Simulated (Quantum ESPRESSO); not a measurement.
**CrCuO2: a ladder in the functional**

Aim: see how far moments and order energies of CrCuO2 move with the functional, and what each rung costs.

Method: LDA with U = 3.5 eV on Cr d and U = 6 eV on Cu d (ortho-atomic projectors); plane waves with GBRV 1.5 LDA potentials, no spin-orbit coupling (settings of the first rung), in Quantum ESPRESSO 7.5.

## Step 1: Set-up

It takes space group R-3m (No. 166, trigonal). Conventional cell: a = 2.973 Å, b = 2.973 Å, c = 17.100 Å, α = 90.00°, β = 90.00°, γ = 120.00°. Nearest to Cr lie 6 O at 1.99 Å. Cu has 2 O at 1.85 Å nearest. Nearest to O lie 1 Cu at 1.85 Å and 3 Cr at 1.99 Å. Farther neighbours and most contacts between anions are not listed.

The cell comes from the Crystallography Open Database.

## Step 2: Rung 1, start ferro ++

File pw.in:

```
&CONTROL
  calculation = 'scf'
  prefix = 'pwscf'
  outdir = './tmp'
  pseudo_dir = './pseudo'
  disk_io = 'nowf'
/
&SYSTEM
  ibrav = 0
  nat = 4
  ntyp = 3
  ecutwfc = 40
  ecutrho = 280
  nbnd = 33
  occupations = 'smearing'
  smearing = 'fd'
  degauss = 0.00734986
  nspin = 2
  starting_magnetization(1) = 0.2143
  starting_magnetization(2) = 0.0526
  starting_magnetization(3) = 0
/
&ELECTRONS
  conv_thr = 8d-09
  electron_maxstep = 150
  mixing_beta = 0.3
/
ATOMIC_SPECIES
Cr     51.9961 cr_lda_v1.5.uspp.F.UPF
Cu     63.5460 cu_lda_v1.2.uspp.F.UPF
O      15.9990 o_lda_v1.2.uspp.F.UPF
CELL_PARAMETERS bohr
   2.8094558295    1.6220400794   10.7714389104
  -2.8094558295    1.6220400794   10.7714389104
   0.0000000000   -3.2440801588   10.7714389104
ATOMIC_POSITIONS crystal
Cr      0.5000000000    0.5000000000    0.5000000000
Cu      0.0000000000    0.0000000000    0.0000000000
O       0.1079200000    0.1079200000    0.1079200000
O       0.8920800000    0.8920800000    0.8920800000
K_POINTS automatic
8 8 8 0 0 0
HUBBARD {ortho-atomic}
U Cr-3d 3.5000
U Cu-3d 6.0000
```

On the command line:

```bash
OMP_NUM_THREADS=1 mpirun -n 2 pw.x -nk 2 -in pw.in > pw.out
```

What it wrote:

```text
Program PWSCF v.7.5 starts

     Message from routine setup:
     using ibrav=0 with symmetry is DISCOURAGED, use correct ibrav instead

     K-points division:     npool     =       2
     Subspace diagonalization in iterative solution of the eigenvalue problem:

     bravais-lattice index     =            0
     lattice parameter (alat)  =      11.2494  a.u.
     unit-cell volume          =     294.5159 (a.u.)^3
     number of atoms/cell      =            4
     number of atomic types    =            3
     number of electrons       =        45.00
     number of Kohn-Sham states=           33
     kinetic-energy cutoff     =      40.0000  Ry
     charge density cutoff     =     280.0000  Ry
     scf convergence threshold =      8.0E-09
     mixing beta               =       0.3000
     number of iterations used =            8  plain     mixing
     Exchange-correlation= SLA  PZ   NOGX NOGC
                           (   1   1   0   0   0   0   0)
     Hubbard projectors: ortho-atomic
     Hubbard parameters of DFT+U (Dudarev formulation) in eV:
     U(Cr-3d) =  3.5000
     U(Cu-3d) =  6.0000

     Internal variables: lda_plus_u =T, lda_plus_u_kind = 0

     Internal variables: orbital_resolved =F, hub_pot_fix =F, apply_U = F

     celldm(1)=  11.249353  celldm(2)=   0.000000  celldm(3)=   0.000000
     celldm(4)=   0.000000  celldm(5)=   0.000000  celldm(6)=   0.000000

     crystal axes: (cart. coord. in units of alat)
               a(1) = (   0.249744   0.144190   0.957516 )
               a(2) = (  -0.249744   0.144190   0.957516 )
               a(3) = (   0.000000  -0.288379   0.957516 )

     reciprocal axes: (cart. coord. in units 2 pi/alat)
               b(1) = (  2.002052  1.155885  0.348123 )
               b(2) = ( -2.002052  1.155885  0.348123 )
               b(3) = (  0.000000 -2.311771  0.348123 )

     PseudoPot. # 1 for Cr read from file:
     cr_lda_v1.5.uspp.F.UPF
     Pseudo is Ultrasoft + core correction, Zval = 14.0

     PseudoPot. # 2 for Cu read from file:
     cu_lda_v1.2.uspp.F.UPF
     Pseudo is Ultrasoft + core correction, Zval = 19.0

     PseudoPot. # 3 for O  read from file:
     o_lda_v1.2.uspp.F.UPF
     Pseudo is Ultrasoft + core correction, Zval =  6.0

     atomic species   valence    mass     pseudopotential
     Cr               14.00    51.99610     Cr( 1.00)
     Cu               19.00    63.54600     Cu( 1.00)
     O                 6.00    15.99900     O ( 1.00)

     Starting magnetic structure
     atomic species   magnetization
     Cr              0.214
     Cu              0.053
     O               0.000

     12 Sym. Ops., with inversion, found

   Cartesian axes

     site n.     atom                  positions (alat units)
         1        Cr     tau(   1) = (   0.0000000   0.0000000   1.4362744  )
         2        Cu     tau(   2) = (   0.0000000   0.0000000   0.0000000  )
         3        O      tau(   3) = (   0.0000000   0.0000000   0.3100055  )
         4        O      tau(   4) = (  -0.0000000  -0.0000000   2.5625433  )

     number of k points=    65  Fermi-Dirac smearing, width (Ry)=  0.0073
                       cart. coord. in units 2pi/alat
        k(    1) = (   0.0000000   0.0000000   0.0000000), wk =   0.0019531
        k(    2) = (   0.0000000  -0.2889713   0.0435154), wk =   0.0117188
        k(    3) = (   0.0000000  -0.5779426   0.0870307), wk =   0.0117188
        k(    4) = (   0.0000000  -0.8669140   0.1305461), wk =   0.0117188
        k(    5) = (   0.0000000   1.1558853  -0.1740614), wk =   0.0058594
        [... 60 further k-points ...]

     Dense  grid:    23211 G-vectors     FFT dimensions: (  60,  60,  60)

     Smooth grid:    10069 G-vectors     FFT dimensions: (  45,  45,  45)

     Check: negative core charge=   -0.000006
     Generating pointlists ...
     new r_m :   0.1378 (alat units)  1.5505 (a.u.) for type    1
     new r_m :   0.1279 (alat units)  1.4385 (a.u.) for type    2
     new r_m :   0.1279 (alat units)  1.4385 (a.u.) for type    3

     Initial potential from superposition of free atoms

     starting charge      43.0000, renormalised to      45.0000

     negative rho (up, down):  3.777E-04 2.406E-04

     STARTING HUBBARD OCCUPATIONS:

     =================== HUBBARD OCCUPATIONS ===================
     ------------------------ ATOM    1 ------------------------
     Tr[ns(  1)] (up, down, total) =   3.40000  0.00000  3.40000
     Atomic magnetic moment for atom   1 =   3.40000
     [... lines left out ...]
     ------------------------ ATOM    2 ------------------------
     Tr[ns(  2)] (up, down, total) =   5.00000  3.00000  8.00000
     Atomic magnetic moment for atom   2 =   2.00000
     [... lines left out ...]
     Number of occupied Hubbard levels =   11.4000

     Atomic wfc used for Hubbard projectors are orthogonalized

     Starting wfcs are   31 randomized atomic wfcs +    2 random wfcs

     Self-consistent Calculation

     iteration #  1     ecut=    40.00 Ry     beta= 0.30
     Davidson diagonalization with overlap
     ethr =  1.00E-02,  avg # of iterations =  5.2

     =================== HUBBARD OCCUPATIONS ===================
     ------------------------ ATOM    1 ------------------------
     Tr[ns(  1)] (up, down, total) =   3.37093  0.36782  3.73876
     Atomic magnetic moment for atom   1 =   3.00311
     [... lines left out ...]
     ------------------------ ATOM    2 ------------------------
     Tr[ns(  2)] (up, down, total) =   4.55004  3.37011  7.92014
     Atomic magnetic moment for atom   2 =   1.17993
     [... lines left out ...]
     Number of occupied Hubbard levels =   11.6589

     negative rho (up, down):  1.198E-04 9.833E-04

     total energy              =    -641.85625881 Ry
     estimated scf accuracy    <       4.82898007 Ry

     total magnetization       =     4.07 Bohr mag/cell
     absolute magnetization    =     4.38 Bohr mag/cell

     iteration #  2     ecut=    40.00 Ry     beta= 0.30
     Davidson diagonalization with overlap
     ethr =  1.00E-02,  avg # of iterations =  2.5

     negative rho (up, down):  6.912E-05 1.300E-03

     total energy              =    -643.28931925 Ry
     estimated scf accuracy    <       1.92898187 Ry

     total magnetization       =     3.00 Bohr mag/cell
     absolute magnetization    =     3.16 Bohr mag/cell

     [... further iterations left out ...]

     iteration # 14     ecut=    40.00 Ry     beta= 0.30
     Davidson diagonalization with overlap
     ethr =  1.23E-10,  avg # of iterations =  2.5

     negative rho (up, down):  0.000E+00 3.353E-03

     total energy              =    -643.48030127 Ry
     estimated scf accuracy    <       0.00000010 Ry

     total magnetization       =     3.00 Bohr mag/cell
     absolute magnetization    =     3.17 Bohr mag/cell

     iteration # 15     ecut=    40.00 Ry     beta= 0.30
     Davidson diagonalization with overlap
     ethr =  1.23E-10,  avg # of iterations =  2.1

     negative rho (up, down):  0.000E+00 3.353E-03

     Magnetic moment per site  (integrated on atomic sphere of radius R)
     atom   1 (R=0.138)  charge= 10.9134  magn=  2.4960
     atom   2 (R=0.128)  charge= 16.2794  magn= -0.0004
     atom   3 (R=0.128)  charge=  5.1329  magn= -0.0298
     atom   4 (R=0.128)  charge=  5.1329  magn= -0.0298

     End of self-consistent calculation

     =================== HUBBARD OCCUPATIONS ===================
     ------------------------ ATOM    1 ------------------------
     Tr[ns(  1)] (up, down, total) =   3.60351  0.56939  4.17290
     Atomic magnetic moment for atom   1 =   3.03413
     [... lines left out ...]
     ------------------------ ATOM    2 ------------------------
     Tr[ns(  2)] (up, down, total) =   4.75632  4.76128  9.51760
     Atomic magnetic moment for atom   2 =  -0.00496
     [... lines left out ...]
     Number of occupied Hubbard levels =   13.6905

     Number of k-points >= 100: set verbosity='high' to print the bands.

     the Fermi energy is    11.4405 ev

!    total energy              =    -643.48030129 Ry
     estimated scf accuracy    <          4.0E-10 Ry
     smearing contrib. (-TS)   =      -0.00000054 Ry
     internal energy E=F+TS    =    -643.48030075 Ry

     The total energy is F=E-TS. E is the sum of the following terms:
     one-electron contribution =    -418.02673218 Ry
     hartree contribution      =     231.92295341 Ry
     xc contribution           =     -75.00402859 Ry
     ewald contribution        =    -382.59061363 Ry
     Hubbard energy            =       0.21812025 Ry

     total magnetization       =     3.00 Bohr mag/cell
     absolute magnetization    =     3.17 Bohr mag/cell

     convergence has been achieved in  15 iterations

=------------------------------------------------------------------------------=
   JOB DONE.
=------------------------------------------------------------------------------=
```

The job ended after 3.1 min (2 MPI ranks of Arm Neoverse V1, shared host; peak memory 0.33 GiB).

Spin moment in the atom's sphere by atom:

```tsv
atom	spin moment in the atom's sphere (μB)
Cr1	2.50
Cu2	0.00
O3	-0.03
O4	-0.03
```

This step gave:

```
magnetization : 3 μB
final state   : ferromagnetic
```

The typed signs were not kept.

## Step 3: Rung 1, start ferri +-

Changes to pw.in since step 2:

```diff
@@ -13,3 +13,3 @@
   ecutrho = 280
-  nbnd = 33
+  nbnd = 32
   occupations = 'smearing'
@@ -19,3 +19,3 @@
   starting_magnetization(1) = 0.2143
-  starting_magnetization(2) = 0.0526
+  starting_magnetization(2) = -0.0526
   starting_magnetization(3) = 0
```

What it wrote:

```text
     [... lines left out ...]
Program PWSCF v.7.5 starts
     [... lines left out ...]
     number of atoms/cell      =            4
     [... lines left out ...]
     number of electrons       =        45.00
     number of Kohn-Sham states=           32
     kinetic-energy cutoff     =      40.0000  Ry
     charge density cutoff     =     280.0000  Ry
     scf convergence threshold =      8.0E-09
     [... lines left out ...]
     12 Sym. Ops., with inversion, found
     [... lines left out ...]
     number of k points=    65  Fermi-Dirac smearing, width (Ry)=  0.0073
     [... lines left out ...]
     iteration # 15     ecut=    40.00 Ry     beta= 0.30
     [... lines left out ...]
     Magnetic moment per site  (integrated on atomic sphere of radius R)
     atom   1 (R=0.138)  charge= 10.9134  magn=  2.4960
     atom   2 (R=0.128)  charge= 16.2794  magn= -0.0004
     atom   3 (R=0.128)  charge=  5.1329  magn= -0.0298
     atom   4 (R=0.128)  charge=  5.1329  magn= -0.0298
     [... lines left out ...]
     Tr[ns(  1)] (up, down, total) =   3.60353  0.56937  4.17290
     [... lines left out ...]
     Tr[ns(  2)] (up, down, total) =   4.75630  4.76126  9.51757
     [... lines left out ...]
     the Fermi energy is    11.4406 ev
!    total energy              =    -643.48030128 Ry
     estimated scf accuracy    <          3.0E-09 Ry
     smearing contrib. (-TS)   =      -0.00000054 Ry
     [... lines left out ...]
     total magnetization       =     3.00 Bohr mag/cell
     absolute magnetization    =     3.17 Bohr mag/cell
     convergence has been achieved in  15 iterations
```

Elapsed: 3.1 min, on 2 MPI ranks; peak memory 0.33 GiB.

Spin moment in the atom's sphere by atom:

```tsv
atom	spin moment in the atom's sphere (μB)
Cr1	2.50
Cu2	0.00
O3	-0.03
O4	-0.03
```

This step gave:

```
magnetization : 3 μB
final state   : ferromagnetic
```

The typed signs were not kept.

## Step 4: Rung 2, start ferro ++

Changes to pw.in since step 3:

```diff
@@ -13,3 +13,3 @@
   ecutrho = 280
-  nbnd = 32
+  nbnd = 33
   occupations = 'smearing'
@@ -19,3 +19,3 @@
   starting_magnetization(1) = 0.2143
-  starting_magnetization(2) = -0.0526
+  starting_magnetization(2) = 0.0526
   starting_magnetization(3) = 0
@@ -28,5 +28,5 @@
 ATOMIC_SPECIES
-Cr     51.9961 cr_lda_v1.5.uspp.F.UPF
-Cu     63.5460 cu_lda_v1.2.uspp.F.UPF
-O      15.9990 o_lda_v1.2.uspp.F.UPF
+Cr     51.9961 cr_pbesol_v1.5.uspp.F.UPF
+Cu     63.5460 cu_pbesol_v1.2.uspp.F.UPF
+O      15.9990 o_pbesol_v1.2.uspp.F.UPF
 CELL_PARAMETERS bohr
```

What it wrote:

```text
     [... lines left out ...]
Program PWSCF v.7.5 starts
     [... lines left out ...]
     number of atoms/cell      =            4
     [... lines left out ...]
     number of electrons       =        45.00
     number of Kohn-Sham states=           33
     kinetic-energy cutoff     =      40.0000  Ry
     charge density cutoff     =     280.0000  Ry
     scf convergence threshold =      8.0E-09
     [... lines left out ...]
     12 Sym. Ops., with inversion, found
     [... lines left out ...]
     number of k points=    65  Fermi-Dirac smearing, width (Ry)=  0.0073
     [... lines left out ...]
     iteration # 15     ecut=    40.00 Ry     beta= 0.30
     [... lines left out ...]
     Magnetic moment per site  (integrated on atomic sphere of radius R)
     atom   1 (R=0.138)  charge= 10.9122  magn=  2.5030
     atom   2 (R=0.128)  charge= 16.2817  magn= -0.0022
     atom   3 (R=0.128)  charge=  5.1447  magn= -0.0364
     atom   4 (R=0.128)  charge=  5.1447  magn= -0.0364
     [... lines left out ...]
     Tr[ns(  1)] (up, down, total) =   3.59667  0.55410  4.15077
     [... lines left out ...]
     Tr[ns(  2)] (up, down, total) =   4.75397  4.76027  9.51424
     [... lines left out ...]
     the Fermi energy is    11.7283 ev
!    total energy              =    -643.24639382 Ry
     estimated scf accuracy    <          1.2E-09 Ry
     smearing contrib. (-TS)   =      -0.00000051 Ry
     [... lines left out ...]
     total magnetization       =     3.00 Bohr mag/cell
     absolute magnetization    =     3.20 Bohr mag/cell
     convergence has been achieved in  15 iterations
```

Run time: 3.2 min. Hardware: 2 MPI ranks; peak memory 0.36 GiB; 6.4 min of CPU time.

Read from the output:

```
magnetization  : 3 μB
final state    : ferromagnetic
largest moment : 2.503 μB
```

The typed signs were not kept.

## Step 5: Rung 2, start ferri +-

Changes to pw.in since step 4:

```diff
@@ -13,3 +13,3 @@
   ecutrho = 280
-  nbnd = 33
+  nbnd = 32
   occupations = 'smearing'
@@ -19,3 +19,3 @@
   starting_magnetization(1) = 0.2143
-  starting_magnetization(2) = 0.0526
+  starting_magnetization(2) = -0.0526
   starting_magnetization(3) = 0
```

What it wrote:

```text
     [... lines left out ...]
Program PWSCF v.7.5 starts
     [... lines left out ...]
     number of atoms/cell      =            4
     [... lines left out ...]
     number of electrons       =        45.00
     number of Kohn-Sham states=           32
     kinetic-energy cutoff     =      40.0000  Ry
     charge density cutoff     =     280.0000  Ry
     scf convergence threshold =      8.0E-09
     [... lines left out ...]
     12 Sym. Ops., with inversion, found
     [... lines left out ...]
     number of k points=    65  Fermi-Dirac smearing, width (Ry)=  0.0073
     [... lines left out ...]
     iteration # 16     ecut=    40.00 Ry     beta= 0.30
     [... lines left out ...]
     Magnetic moment per site  (integrated on atomic sphere of radius R)
     atom   1 (R=0.138)  charge= 10.9122  magn=  2.5031
     atom   2 (R=0.128)  charge= 16.2817  magn= -0.0022
     atom   3 (R=0.128)  charge=  5.1447  magn= -0.0365
     atom   4 (R=0.128)  charge=  5.1447  magn= -0.0365
     [... lines left out ...]
     Tr[ns(  1)] (up, down, total) =   3.59669  0.55407  4.15076
     [... lines left out ...]
     Tr[ns(  2)] (up, down, total) =   4.75396  4.76028  9.51424
     [... lines left out ...]
     the Fermi energy is    11.7283 ev
!    total energy              =    -643.24639382 Ry
     estimated scf accuracy    <          7.7E-10 Ry
     smearing contrib. (-TS)   =      -0.00000051 Ry
     [... lines left out ...]
     total magnetization       =     3.00 Bohr mag/cell
     absolute magnetization    =     3.20 Bohr mag/cell
     convergence has been achieved in  16 iterations
```

The job ended after 3.3 min (2 MPI ranks; peak memory 0.36 GiB; 6.5 min of CPU time).

Numbers from this step:

```yaml
magnetization: 3 μB
final_state: ferromagnetic
largest_moment: 2.503 μB
```

The typed signs were not kept.

## Step 6: Rung 3, start ferro ++

Changes to pw.in since step 5:

```diff
@@ -13,3 +13,3 @@
   ecutrho = 280
-  nbnd = 32
+  nbnd = 33
   occupations = 'smearing'
@@ -19,3 +19,3 @@
   starting_magnetization(1) = 0.2143
-  starting_magnetization(2) = -0.0526
+  starting_magnetization(2) = 0.0526
   starting_magnetization(3) = 0
@@ -28,5 +28,5 @@
 ATOMIC_SPECIES
-Cr     51.9961 cr_pbesol_v1.5.uspp.F.UPF
-Cu     63.5460 cu_pbesol_v1.2.uspp.F.UPF
-O      15.9990 o_pbesol_v1.2.uspp.F.UPF
+Cr     51.9961 cr_pbe_v1.5.uspp.F.UPF
+Cu     63.5460 cu_pbe_v1.2.uspp.F.UPF
+O      15.9990 o_pbe_v1.2.uspp.F.UPF
 CELL_PARAMETERS bohr
```

What it wrote:

```text
     [... lines left out ...]
Program PWSCF v.7.5 starts
     [... lines left out ...]
     number of atoms/cell      =            4
     [... lines left out ...]
     number of electrons       =        45.00
     number of Kohn-Sham states=           33
     kinetic-energy cutoff     =      40.0000  Ry
     charge density cutoff     =     280.0000  Ry
     scf convergence threshold =      8.0E-09
     [... lines left out ...]
     12 Sym. Ops., with inversion, found
     [... lines left out ...]
     number of k points=    65  Fermi-Dirac smearing, width (Ry)=  0.0073
     [... lines left out ...]
     iteration # 15     ecut=    40.00 Ry     beta= 0.30
     [... lines left out ...]
     Magnetic moment per site  (integrated on atomic sphere of radius R)
     atom   1 (R=0.138)  charge= 10.9170  magn=  2.5025
     atom   2 (R=0.128)  charge= 16.2910  magn= -0.0009
     atom   3 (R=0.128)  charge=  5.1699  magn= -0.0297
     atom   4 (R=0.128)  charge=  5.1699  magn= -0.0297
     [... lines left out ...]
     Tr[ns(  1)] (up, down, total) =   3.58552  0.55348  4.13900
     [... lines left out ...]
     Tr[ns(  2)] (up, down, total) =   4.75690  4.76201  9.51891
     [... lines left out ...]
     the Fermi energy is    11.9224 ev
!    total energy              =    -643.76832888 Ry
     estimated scf accuracy    <          1.3E-09 Ry
     smearing contrib. (-TS)   =      -0.00000034 Ry
     [... lines left out ...]
     total magnetization       =     3.00 Bohr mag/cell
     absolute magnetization    =     3.18 Bohr mag/cell
     convergence has been achieved in  15 iterations
```

It took 3.2 min on 2 MPI ranks; peak memory 0.36 GiB; 6.4 min of CPU time.

This step gave:

```
magnetization  : 3 μB
final state    : ferromagnetic
largest moment : 2.502 μB
```

The typed signs were not kept.

[end of part 1 of 2]

[Logs and program files are shortened in this print: banners, set-up blocks, solver, clock and traceback lines can be left out without a mark of their own.]

[Logs are printed without paths, hosts, clocks, repeated set-up lines and the standing remarks that a program may print on its own settings, such as how far it seeks lower states.]

[Hosts, paths, dates, database ids (printed as entryN), source tags and the programs' standing remarks are cut or masked in the printed files.]

[Where a cell is said to come from a database of computed structures, the database is the Materials Project.]
